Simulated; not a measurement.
# KMgH3 (Pm-3m): the dielectric response by several routes, part 2 of 2

Aim: the electronic dielectric constant of KMgH3 (Pm-3m) by perturbation theory, a sum over states and the RPA step of G0W0.

Linear response on PBE, plane waves, PAW. Known limits of the many-body steps: not at the basis limit; coarse k mesh.

So far. Step 2 (Response to a homogeneous field): One over ε∞ averages 0.28, near the quarter of exact exchange in PBE0. Step 3 (Independent-particle spectrum): The sum gives ε∞ = 3.64 without local fields.

### Step 3. Independent-particle spectrum (continued)

Level of this step: independent-particle optics on PBE, plane waves, PAW.

Independent particles, no local fields, Gaussian width 0.2 eV. The ε₁, xx=yy=zz by photon energy:

photon energy (eV), ε₁, xx=yy=zz and a bar from the least value:
```
      0.0        3.6 ############
      0.5        3.6 ############
      1.0        3.7 ############
      1.5        3.8 ############
      2.0        3.9 #############
      2.5        4.1 #############
      3.0        4.4 ##############
      3.5        4.8 ###############
      4.0        5.5 #################
      4.5        7.0 #####################
      5.0       10.6 ##############################
      5.5        7.0 #####################
      6.0        0.9 #####
      6.5       -0.8 #
      7.0       -1.0 
      7.5       -0.4 ##
      8.0       -1.0 
      8.5       -1.0 
      9.0       -0.9 
      9.5       -0.5 #
     10.0        0.0 ###
     10.5        0.1 ###
     11.0        0.3 ###
     11.5        0.2 ###
     12.0        0.4 ####
     12.5        0.2 ###
     13.0        0.3 ###
     13.5        0.6 ####
     14.0        0.5 ####
     14.5        0.8 #####
     15.0        0.9 #####
     15.5        1.0 #####
     16.0        1.2 ######
     16.5        1.4 ######
     17.0        1.2 ######
     17.5        1.3 ######
     18.0        1.4 ######
     18.5        1.0 #####
     19.0        1.0 #####
     19.5        0.7 #####
     20.0        0.7 #####
     20.5        1.2 ######
     21.0        1.2 ######
     21.5        1.0 #####
     22.0        0.9 #####
     22.5        1.0 #####
     23.0        0.0 ###
     23.5       -0.7 #
     24.0        0.0 ###
     24.5        0.1 ###
     25.0        0.2 ###
```

### Step 4. RPA screening from the G0W0 run

G0W0 replaces the xc potential by the self-energy, built once from these orbitals. Only a window of levels is corrected, while the sums run over the empty bands that the input names.

This step: G0W0 on PBE, plane waves, PAW.

Input file input.yaml:

```yaml
crystal:
  lattice:
    - [4.025, 0.0, 0.0]
    - [0.0, 4.025, 0.0]
    - [0.0, 0.0, 4.025]
  atoms:
    - { symbol: K, position: [0.0, 0.0, 0.0] }
    - { symbol: Mg, position: [0.5, 0.5, 0.5] }
    - { symbol: H, position: [0.0, 0.5, 0.5] }
    - { symbol: H, position: [0.5, 0.0, 0.5] }
    - { symbol: H, position: [0.5, 0.5, 0.0] }
kpoints:
  mp_grid: { grid: [4, 4, 4] }
hamiltonian:
  xc: pbe
scf:
  occupations: { method: fixed }
gw:
  n_empty_bands: 418
  ecut_chi: 200.0
  qp_bands: [v2, c2]
  qp_kpoints: band_edges
  screening: { model: contour_deformation }
```

Run with:

```bash
$ dft run input.yaml --threads 3 --pin off --max-ram 64512MiB --backend cuda --events-out ev --progress --plain --runs-dir out --devices 1 --max-vram 24GiB  # rebuilt from the run's record
```

Numbers of over 12 decimals in the logs are rounded to 6 here.

The program printed:

```text
GPUs: using 1 of 1 available (devices: 1).
[...]
GPU FFT provider: cuFFT
GPU libraries: cuBLAS 13.8.2, cuFFT 12.4.0, cuSOLVER 12.3.4
Crystal: 5 atoms, lattice volume = 65.208 Å³
Basis set: ecut = 420 eV, 1309 PW (Γ)
Bands: 16, of which v1, the nominal top of the filled ones, is band 11 counted from 1 (10 counted from 0)
Symmetry: 48 space group operations
[...]
k-points: 10 of 64
[...]
1    13      8.6970    -4.7009    -3.9604    -9.4499  0.8043     9.4945     9.4856  root
[...]
9    10      0.9876   -14.8320     2.5586   -10.7100  0.7495    -0.6292    -0.5758  root
     9    11      0.9876   -14.8320     2.5586   -10.7100  0.7495    -0.6292    -0.5758  root
     9    12      5.4894    -5.6909    -3.4069    -9.7107  0.8142     6.1061     6.1024  root
     9    13      8.7928    -4.2929    -3.8876    -8.7331  0.8067     9.3498     9.3454  root
[key lines of the parts left out:]
SCF converged after 6 iterations
Free energy (F): -3510.503301 eV
Fermi energy:    3.038715 eV
```

It took 7.5 s on 1 × NVIDIA H100 80GB HBM3 (shared by 3 runs) with 3 threads of AMD EPYC 7R13 (Zen 3), shared host; peak memory 1.4 GiB.

Numbers from this step:

* bands summed: 429
* RPA ε∞ on this mesh (eigenvalues): 3.270, 3.270, 3.270
* plane waves in the screening matrix: 437
* G0W0 gap on the mesh: 4.582 eV
* k of the valence top: 0, 0, -0.5
* k of the conduction bottom: -0.5, -0.5, -0.5
* starting gap on the mesh: 2.451 eV
* least direct G0W0 gap on the computed points: 6.678 eV

The gap on the mesh goes from 2.45 eV to 4.58 eV, a correction of +2.13 eV. Between the two edge states, bare exchange in place of the xc potential would open the gap by 7.39 eV, and correlation takes back 5.26 eV.

Mean over the mesh in bins of 0.25 1/Å. Static inverse dielectric function, diagonal against length of q+G:

length of q+G (Å⁻¹), static inverse dielectric function, diagonal and a bar from the least value:
```
     0.50      0.357 
     0.82      0.423 ###
     1.24      0.527 ########
     1.51      0.589 ###########
     1.74      0.635 #############
     2.02      0.690 ################
     2.52      0.776 ####################
     2.79      0.820 ######################
     3.01      0.852 #######################
     3.52      0.903 ##########################
     3.76      0.920 ###########################
     4.00      0.933 ###########################
     4.25      0.944 ############################
     4.76      0.960 ############################
     5.01      0.966 #############################
     5.25      0.971 #############################
     5.75      0.979 #############################
     6.00      0.982 #############################
     6.26      0.985 ##############################
     6.49      0.987 ##############################
     7.01      0.991 ##############################
     7.19      0.993 ##############################
```

### Step 5. The values together

Times are wall times on 1 × NVIDIA H100 80GB HBM3 (shared by 3 runs) with 3 threads of AMD EPYC 7R13 (Zen 3), shared host, good to a factor of about two.

| method | mesh | ε∞, low | middle | high | mean | time |
| --- | --- | --- | --- | --- | --- | --- |
| perturbation theory (local fields and xc kernel) | 6×6×6 (response on 216 points) | 3.55 | 3.55 | 3.55 | 3.55 | 6.4 s |
| sum over states (no local fields) | 6×6×6 | 3.64 | 3.64 | 3.64 | 3.64 | 6.5 s |
| RPA with local fields, on the GW mesh | 4×4×4 | 3.27 | 3.27 | 3.27 | 3.27 | 7.5 s |

### Step 6. What came out

```
perturbation theory (local fields and xc kernel) : 3.55, 3.55, 3.55
sum over states (no local fields)                : 3.64, 3.64, 3.64
RPA with local fields, on the GW mesh            : 3.27, 3.27, 3.27
```

In words: Mean Born effective charge: K1 1.00, Mg2 1.91, H3 -0.97 e. The most distinct maxima of the ε₂, xx=yy=zz lie at 5.6 and 22.9 eV, the highest at 5.6 eV. The most distinct maxima of the loss function, xx=yy=zz lie at 12.9, 19.8 and 24.0 eV, the highest at 24 eV. The sum without local fields gives 3.64 in the mean against 3.55 by perturbation theory; local fields lower ε∞ and the xc kernel gives part of it back, though the sum also carries the error of its own mesh. The RPA values on the 4×4×4 mesh average 0.92 times those of perturbation theory (means 3.27 and 3.55). Without the xc kernel RPA should lie a little lower, as the mean does. PBE usually puts the gap too low, which tends to raise ε∞. Ions are clamped, so the lattice part of the static constant is not in these numbers.

[Paths, hosts, dates, memory and timing lines, banners, echoed tables and standing remarks are left out of the program output.]

[Logs are printed without paths, hosts, clocks, repeated set-up lines and the standing remarks that a program may print on its own settings, such as how far it seeks lower states.]

[Runs of the session that timed out or met a known fault of the program may be left out.]

[Cells called generated may have been cut or substituted from an entry of the Crystallography Open Database or the Materials Project.]

[Hosts, paths, dates, database ids (printed as entryN), source tags and the programs' standing remarks are cut or masked in the printed files.]
